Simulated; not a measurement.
## Ag2S (P2_1/c): the LDA gap against the k mesh of the density

Aim: see how gap, energy and time of Ag2S (P2_1/c) follow the k mesh of the density.

Main program and level: unnamed code; DFT, LDA, plane waves, PAW.

## Step 1: The structure

The structure is monoclinic, space group P2_1/c (No. 14). Conventional cell: a = 4.231 Å, b = 6.930 Å, c = 8.290 Å, α = 90.00°, β = 110.70°, γ = 90.00°. Nearest to Ag lie 3 S at 2.48 to 3.03 Å. Nearest to Ag lie 4 S at 2.55 to 2.99 Å. Nearest to S lie 7 Ag at 2.48 to 3.03 Å. Farther neighbours and most contacts between anions are not listed.

Structure file:

```cif
data_structure
_symmetry_space_group_name_H-M 'P2_1/c'
_symmetry_Int_Tables_number 14
_cell_length_a 4.2310
_cell_length_b 6.9300
_cell_length_c 8.2904
_cell_angle_alpha 90.000
_cell_angle_beta 110.698
_cell_angle_gamma 90.000
_cell_volume 227.39
loop_
_atom_site_label
_atom_site_type_symbol
_atom_site_symmetry_multiplicity
_atom_site_Wyckoff_symbol
_atom_site_fract_x
_atom_site_fract_y
_atom_site_fract_z
_atom_site_occupancy
Ag1 Ag 4 e 0.45620 0.98310 0.69250 1
Ag2 Ag 4 e 0.85350 0.67870 0.56380 1
S1 S 4 e 0.23880 0.76200 0.86940 1
```

The cell and positions come from the Crystallography Open Database and are kept as given unless a step says otherwise. The default PAW set here is soft_2. Its files were made with PBE.

## Step 2: k mesh of the density: 2×2×2

input.yaml

```yaml
crystal:
  lattice:
    - [4.231, 0.0, 0.0]
    - [0.0, 6.93, 0.0]
    - [-2.9302236439, 0.0, 7.7552644279]
  atoms:
    - { symbol: Ag, position: [0.4562, 0.9831, 0.6925] }
    - { symbol: Ag, position: [0.5438, 0.4831, 0.8075] }
    - { symbol: Ag, position: [0.5438, 0.0169, 0.3075] }
    - { symbol: Ag, position: [0.4562, 0.5169, 0.1925] }
    - { symbol: Ag, position: [0.8535, 0.6787, 0.5638] }
    - { symbol: Ag, position: [0.1465, 0.1787, 0.9362] }
    - { symbol: Ag, position: [0.1465, 0.3213, 0.4362] }
    - { symbol: Ag, position: [0.8535, 0.8213, 0.0638] }
    - { symbol: S, position: [0.2388, 0.762, 0.8694] }
    - { symbol: S, position: [0.7612, 0.262, 0.6306] }
    - { symbol: S, position: [0.7612, 0.238, 0.1306] }
    - { symbol: S, position: [0.2388, 0.738, 0.3694] }
kpoints:
  mp_grid: { grid: [2, 2, 2] }
  band_path:
    path:
      - [0.0, 0.0, 0.0]
      - [0.0, 0.5, 0.0]
      - [0.0, 0.5, 0.5]
      - [0.0, 0.0, 0.5]
      - [-0.5, 0.0, 0.5]
      - [-0.5, 0.5, 0.5]
      - [-0.5, 0.5, 0.0]
      - [-0.5, 0.0, 0.0]
      - [-0.1, 0.0, 0.0]
    npoints: 1
hamiltonian:
  xc: lda
scf:
  occupations: { method: fixed }
  n_extra_bands: 8
output:
  eigenvalues: true
```

Started as:

```sh
$ dft run input.yaml --threads 3 --pin off --max-ram 92160MiB --backend cuda --events-out ev --progress --plain --runs-dir out --devices 1 --max-vram 13GiB
```

Numbers of over 12 decimals in the logs are rounded to 6 here.

The log of the run:

```text
scf.n_extra_bands = 8 over 88 filled bands (N_el = 176.0): the run solves 96 bands
GPUs: using 1 of 1 available (devices: 1).
Engine: dft, x86_64-unknown-linux-gnu
Pseudopotentials: kind: paw
Pseudopotential: Ag, paw, valence charge 19, recommended cutoff 420 eV (normal), Ag.paw
Pseudopotential: S, paw, valence charge 6, recommended cutoff 420 eV (normal), S.paw
Functional definition: SPW92
  exchange = slater_x
  correlation = pw_c
device memory: the entry about to start is reckoned to put 5.7 GiB on a device that reports 27.1 GiB free (of which the cap on the GPU budget leaves the run 13.0 GiB)
GPU FFT provider: cuFFT
GPU libraries: cuBLAS 13.8.2, cuFFT 12.4.0, cuSOLVER 12.3.4
Crystal: 12 atoms, lattice volume = 227.391 Å³
Basis set: ecut = 420 eV, 4439 PW (Γ)
Bands: 96, of which v1, the nominal top of the filled ones, is band 88 counted from 1 (87 counted from 0)
Symmetry: 4 space group operations
Space group: P21/c (ITA 14), of the structure as read, at distance tolerance 6.1e-5 Å
k-points: 8
Non-local potential: Ag, projectors of the file, l = 0: 3, l = 1: 2, l = 2: 2, l = 3: 1
Non-local potential: S, projectors of the file, l = 0: 2, l = 1: 2, l = 2: 2
PAW form: soft (Blöchl's): semilocal exchange-correlation on the pseudo side does not see the compensation charge
PAW frozen core: Ag, regenerated for the run's functional, and the local potential with it (the file was generated under x = pbe(κ = 0.804, μ = 0.219515), c = pbe(β = 0.066725))
PAW frozen core: S, regenerated for the run's functional, and the local potential with it (the file was generated under x = pbe(κ = 0.804, μ = 0.219515), c = pbe(β = 0.066725))
PAW one-centre angular grid: Ag, 590 points (default); XC on 64 Gauss nodes
PAW one-centre angular grid: S, 110 points (default); XC on 64 Gauss nodes
Initial density: superposition of atomic densities (neutral atoms: chi_scale 0, normalization atom), corrected by the library's trained network
Initial wavefunctions: pseudopotential atomic-orbital guess
GPU buffer pool allocated for 86400 grid points (all kernels)
GPU transforms: local potential and band sums: pruned to the plane-wave sphere, on 30×48×60
Functional: x = slater, c = lda
SCF iter   1: F=—  HF=-63142.101442 eV  |F-HF|=—  |Δ(HF+E_count)|=         —  Δρ=1.29e-2  dr2=3.35e-1  ethr=1.77e-3  ⟨swp⟩=4.1  Hψ=2223  notcnv=0  defer=32
preconditioner: auto → Resta (q_TF=auto, 2.614 Å⁻¹)  ε∞=14.7  [insulator: Δε(μ)=0.585 eV  Ē_g=7.049 eV  n_scr=72 (ndim 8)  ℏωp=26.1 eV  f_vac=0.002  ε∞_Penn≈14.7]
SCF iter   2: F=—  HF=-63142.017167 eV  |F-HF|=—  |Δ(HF+E_count)|=   8.43e-2  Δρ=4.46e-3  dr2=3.35e-2  ethr=1.90e-4  ⟨swp⟩=2.0  Hψ=1301  notcnv=0  defer=48
SCF iter   3: F=—  HF=-63142.009631 eV  |F-HF|=—  |Δ(HF+E_count)|=   7.54e-3  Δρ=1.93e-3  dr2=6.81e-3  ethr=1.90e-5  ⟨swp⟩=2.4  Hψ=1100  notcnv=0  defer=48
SCF iter   4: F=—  HF=-63142.008759 eV  |F-HF|=—  |Δ(HF+E_count)|=   8.72e-4  Δρ=2.93e-4  dr2=2.06e-4  ethr=3.87e-6  ⟨swp⟩=2.0  Hψ=1173  notcnv=0  defer=48
SCF iter   5: F=—  HF=-63142.005882 eV  |F-HF|=—  |Δ(HF+E_count)|=   2.88e-3  Δρ=1.07e-4  dr2=2.62e-5  ethr=1.17e-7  ⟨swp⟩=2.0  Hψ=1155  notcnv=0  defer=26
SCF iter   6: F=—  HF=-63142.008386 eV  |F-HF|=—  |Δ(HF+E_count)|=   2.50e-3  Δρ=4.36e-5  dr2=4.15e-6  ethr=1.49e-8  ⟨swp⟩=2.0  Hψ=1343  notcnv=0  defer=26
SCF iter   7: F=—  HF=-63142.008385 eV  |F-HF|=—  |Δ(HF+E_count)|=   6.53e-7  Δρ=9.08e-6  dr2=2.81e-7  ethr=2.36e-9  ⟨swp⟩=2.1  Hψ=1271  notcnv=0  defer=26
SCF iter   8: F=-63142.008385 eV  HF=-63142.008385 eV  |F-HF|=1.10e-8  |Δ(HF+E_count)|=   1.76e-8  Δρ=2.93e-6  dr2=2.74e-8  ethr=5.68e-11  ⟨swp⟩=7.4  Hψ=2383  notcnv=0
SCF 1 converged in 8 iterations: F = -63142.008385 eV  dr2 = 2.74e-8
[...]
device memory: the entry about to start is reckoned to put 3.9 GiB on a device that reports 26.9 GiB free (of which the cap on the GPU budget leaves the run 13.0 GiB)
NSCF: frozen V_eff on 9 k-points
SCF converged after 8 iterations
Free energy (F): -63142.008385 eV
Harris-Foulkes:  -63142.008385 eV  (|F-HF|=1.10e-8)
Internal energy: -63142.008385 eV  (E = F + TS)
E sigma→0 (E₀):  -63142.008385 eV
Fermi energy:    11.715015 eV
--- Per-component energies (eV) ---
  E_band       = -2483.401819
  E_kinetic    = 4644.678218
  E_local      = -22250.646095  (includes V_loc(G=0)·N_el)
  E_nonlocal   = 823.296414
  E_hartree    = 9928.806840
  E_xc         = -1845.119908
  E_vxc        = -2215.674777  (∫ρ·V_xc dr)
  E_paw        = -32447.700137  (= ΣΔE_a)
  E_vpaw       = -3342.660722  (= ΣTr[D̂ρ^β])
  E_aug_tail   = 0.002072  (compensation charges beyond the density's cutoff)
  E_ewald      = -22001.737038
  E_core_change = 6.411250  (= ΣΔE_core)
  E_smearing   = -0.000000  (= −TS)
  E_closure    = -0.000000  (closes the sum)
  Σ components = -63142.008385   (vs F -63142.008385, Δ=0.00e0)
--- Band table (eV; the first three rows and the last of 8) ---
  k-point 0: bands = [... 84 lower, 11.0073, 11.1628, 11.6416, 11.7150, 12.3147, 12.5830, 14.0756, 14.5594, ... 4 higher]
  k-point 1: bands = [... 84 lower, 11.0235, 11.0235, 11.4416, 11.4416, 13.2153, 13.2153, 14.0889, 14.0889, ... 4 higher]
  k-point 2: bands = [... 84 lower, 11.1957, 11.1957, 11.6424, 11.6424, 12.8141, 12.8141, 13.2035, 13.2035, ... 4 higher]
  k-point 7: bands = [... 84 lower, 11.0221, 11.0221, 11.0953, 11.0953, 13.9397, 13.9397, 14.5769, 14.5769, ... 4 higher]
```

Elapsed: 12 s, on 1 × NVIDIA H100 80GB HBM3 (shared by 6 runs) with 3 threads of AMD EPYC 7R13 (Zen 3), shared host; peak memory 0.95 GiB; 11 s of CPU time.

In the SCF lines HF is the Harris–Foulkes energy and dr2 the Hartree energy of the density residual, in eV; the loop may stop once dr2 is under the threshold and the program's other checks hold. Hψ counts applications of the Hamiltonian.

Numbers from this step:

* gap: 0.5699 eV
* valence top at: k = (-0.100, 0.000, 0.000)
* conduction bottom at: Γ
* least direct gap: 0.5997 eV

The gap is indirect, with the least direct gap 0.03 eV higher.

## Step 3: k mesh of the density: 4×2×2

Changes to input.yaml since step 2:

```diff
@@ -19,3 +19,3 @@
 kpoints:
-  mp_grid: { grid: [2, 2, 2] }
+  mp_grid: { grid: [4, 2, 2] }
   band_path:
@@ -39 +39,5 @@
   eigenvalues: true
+  write_density: true
+  write_potential: true
+  elf: true
+  volumetric_format: npy
```

The log of the run:

```text
[...]
GPUs: using 1 of 1 available (devices: 1).
[...]
GPU FFT provider: cuFFT
GPU libraries: cuBLAS 13.8.2, cuFFT 12.4.0, cuSOLVER 12.3.4
Crystal: 12 atoms, lattice volume = 227.391 Å³
Basis set: ecut = 420 eV, 4439 PW (Γ)
Bands: 96, of which v1, the nominal top of the filled ones, is band 88 counted from 1 (87 counted from 0)
[... 1 set-up line as in the run before ...]
[...]
k-points: 12 of 16
[...]
--- Band table (eV; the first three rows and the last of 12) ---
  k-point 0: bands = [... 84 lower, 10.9912, 11.1481, 11.6108, 11.7021, 12.3007, 12.5837, 14.0798, 14.5540, ... 4 higher]
  k-point 1: bands = [... 84 lower, 11.0059, 11.0059, 11.4144, 11.4144, 13.2039, 13.2039, 14.0843, 14.0843, ... 4 higher]
  k-point 2: bands = [... 84 lower, 11.1654, 11.1654, 11.6221, 11.6221, 12.8144, 12.8144, 13.1964, 13.1964, ... 4 higher]
  k-point 11: bands = [... 84 lower, 11.0088, 11.0088, 11.0793, 11.0793, 13.9360, 13.9360, 14.5671, 14.5671, ... 4 higher]
[key lines of the parts left out:]
SCF converged after 8 iterations
Free energy (F): -63142.710619 eV
Fermi energy:    11.702110 eV
```

Run time: 7.8 s. Hardware: 1 × NVIDIA H100 80GB HBM3 (shared by 6 runs) with 3 threads; peak memory 1 GiB.

Numbers from this step:

```
gap                  : 0.5691 eV
valence top at       : k = (-0.100, 0.000, 0.000)
conduction bottom at : Γ
least direct gap     : 0.5986 eV
```

The gap is 0.569 eV, −0.001 eV from the run before at this level.

## Step 4: k mesh of the density: 6×4×4 (the default)

Changes to input.yaml since step 3:

```diff
@@ -19,3 +19,3 @@
 kpoints:
-  mp_grid: { grid: [4, 2, 2] }
+  mp_grid: { grid: [6, 4, 4] }
   band_path:
@@ -26,8 +26,10 @@
       - [0.0, 0.0, 0.5]
+      - [0.0, 0.0, 0.0]
       - [-0.5, 0.0, 0.5]
       - [-0.5, 0.5, 0.5]
+      - [0.0, 0.5, 0.0]
       - [-0.5, 0.5, 0.0]
       - [-0.5, 0.0, 0.0]
-      - [-0.1, 0.0, 0.0]
-    npoints: 1
+      - [0.0, 0.0, 0.0]
+    npoints: 10
 hamiltonian:
@@ -35,3 +37,3 @@
 scf:
-  occupations: { method: fixed }
+  occupations: { method: fermi_dirac, width: 0.02 }
   n_extra_bands: 8
```

The log of the run:

```text
[...]
GPUs: using 1 of 1 available (devices: 1).
[...]
GPU FFT provider: cuFFT
GPU libraries: cuBLAS 13.8.2, cuFFT 12.4.0, cuSOLVER 12.3.4
Crystal: 12 atoms, lattice volume = 227.391 Å³
Basis set: ecut = 420 eV, 4439 PW (Γ)
Bands: 96, of which v1, the nominal top of the filled ones, is band 88 counted from 1 (87 counted from 0)
[... 1 set-up line as in the run before ...]
[...]
k-points: 42 of 96
[...]
--- Band table (eV; the first three rows and the last of 42) ---
  k-point 0: bands = [... 84 lower, 10.9813, 11.1361, 11.6006, 11.6897, 12.2922, 12.5826, 14.0769, 14.5496, ... 4 higher]
  k-point 1: bands = [... 84 lower, 10.9671, 11.0791, 11.3665, 11.5542, 12.6468, 13.1302, 13.7649, 14.5688, ... 4 higher]
  k-point 2: bands = [... 84 lower, 10.9968, 10.9968, 11.4036, 11.4036, 13.1946, 13.1946, 14.0802, 14.0802, ... 4 higher]
  k-point 41: bands = [... 84 lower, 10.9995, 10.9995, 11.0714, 11.0714, 13.9327, 13.9327, 14.5624, 14.5624, ... 4 higher]
[key lines of the parts left out:]
SCF converged after 8 iterations
Free energy (F): -63142.838783 eV
Fermi energy:    12.014661 eV
```

Run time: 17 s. Hardware: 1 × NVIDIA H100 80GB HBM3 (shared by 6 runs) with 3 threads; peak memory 1.3 GiB.

Numbers from this step:

```yaml
gap: 0.5727 eV
valence_top_at: k = (-0.100, 0.000, 0.000)
conduction_bottom_at: Γ
least_direct_gap: 0.6026 eV
```

The gap is 0.573 eV, +0.004 eV from the run before at this level.

## Step 5: k mesh of the density: 8×6×4

Changes to input.yaml since step 4:

```diff
@@ -19,3 +19,3 @@
 kpoints:
-  mp_grid: { grid: [6, 4, 4] }
+  mp_grid: { grid: [8, 6, 4] }
   band_path:
@@ -26,10 +26,8 @@
       - [0.0, 0.0, 0.5]
-      - [0.0, 0.0, 0.0]
       - [-0.5, 0.0, 0.5]
       - [-0.5, 0.5, 0.5]
-      - [0.0, 0.5, 0.0]
       - [-0.5, 0.5, 0.0]
       - [-0.5, 0.0, 0.0]
-      - [0.0, 0.0, 0.0]
-    npoints: 10
+      - [-0.1, 0.0, 0.0]
+    npoints: 1
 hamiltonian:
@@ -37,3 +35,3 @@
 scf:
-  occupations: { method: fermi_dirac, width: 0.02 }
+  occupations: { method: fixed }
   n_extra_bands: 8
```

The log of the run:

```text
[...]
GPUs: using 1 of 1 available (devices: 1).
[...]
GPU FFT provider: cuFFT
GPU libraries: cuBLAS 13.8.2, cuFFT 12.4.0, cuSOLVER 12.3.4
Crystal: 12 atoms, lattice volume = 227.391 Å³
Basis set: ecut = 420 eV, 4439 PW (Γ)
Bands: 96, of which v1, the nominal top of the filled ones, is band 88 counted from 1 (87 counted from 0)
[... 1 set-up line as in the run before ...]
[...]
k-points: 72 of 192
[...]
--- Band table (eV; the first three rows and the last of 72) ---
  k-point 0: bands = [... 84 lower, 10.9809, 11.1357, 11.6000, 11.6893, 12.2919, 12.5826, 14.0769, 14.5494, ... 4 higher]
  k-point 1: bands = [... 84 lower, 10.9667, 11.0786, 11.3661, 11.5536, 12.6464, 13.1301, 13.7648, 14.5687, ... 4 higher]
  k-point 2: bands = [... 84 lower, 10.9964, 10.9964, 11.4030, 11.4030, 13.1943, 13.1943, 14.0800, 14.0800, ... 4 higher]
  k-point 71: bands = [... 84 lower, 10.9991, 10.9991, 11.0710, 11.0710, 13.9326, 13.9326, 14.5622, 14.5622, ... 4 higher]
[key lines of the parts left out:]
SCF converged after 8 iterations
Free energy (F): -63142.842095 eV
Fermi energy:    11.720711 eV
```

It took 29 s on 1 × NVIDIA H100 80GB HBM3 (shared by 6 runs) with 3 threads; peak memory 1.4 GiB; 47 s of CPU time.

This step gave:

* gap: 0.5712 eV
* valence top at: k = (0.125, 0.000, 0.000)
* conduction bottom at: Γ
* least direct gap: 0.6026 eV

The gap is 0.571 eV, −0.002 eV from the run before at this level.

## Step 6: The series

Differences are against the last row; a negative gap means that bands overlap, and a run with a band path holds that path's time. Times are wall times on 1 × NVIDIA H100 80GB HBM3 (shared by 6 runs) with 3 threads of AMD EPYC 7R13 (Zen 3), shared host, good to a factor of about two.

| k mesh of the density | gap (eV) | direct gap (eV) | gap error (eV) | energy error (meV/atom) | irreducible k | time |
| --- | --- | --- | --- | --- | --- | --- |
| 2×2×2 | 0.570 | 0.600 | −0.001 | +69.5 | 8 | 12 s |
| 4×2×2 | 0.569 | 0.599 | −0.002 | +11.0 | 12 | 7.8 s |
| 6×4×4 | 0.573 | 0.603 | +0.002 | +0.3 | 42 | 17 s |
| 8×6×4 | 0.571 | 0.603 | +0.000 | +0.0 | 72 | 29 s |

## Step 7: Outcome

| Item | Value |
| --- | --- |
| 2×2×2 | 0.570 eV |
| 4×2×2 | 0.569 eV |
| 6×4×4 | 0.573 eV |
| 8×6×4 | 0.571 eV |

The gap holds to 0.02 eV from 2×2×2 on, the cheapest setting tried. At 2×2×2 the gap is off by −0.001 eV and the energy by +69 meV/atom. The gap is read over the mesh and added points near the edges, so meshes differ mainly through the density and, for a hybrid, the exchange operator.

[Paths, hosts, dates, memory and timing lines, banners, echoed tables and standing remarks are left out of the program output.]

[Logs are printed without paths, hosts, clocks, repeated set-up lines and the standing remarks that a program may print on its own settings, such as how far it seeks lower states.]

[Runs of the session that timed out or met a known fault of the program may be left out.]

[Cells called generated may have been cut or substituted from an entry of the Crystallography Open Database or the Materials Project.]

[Hosts, paths, dates, database ids (printed as entryN), source tags and the programs' standing remarks are cut or masked in the printed files.]
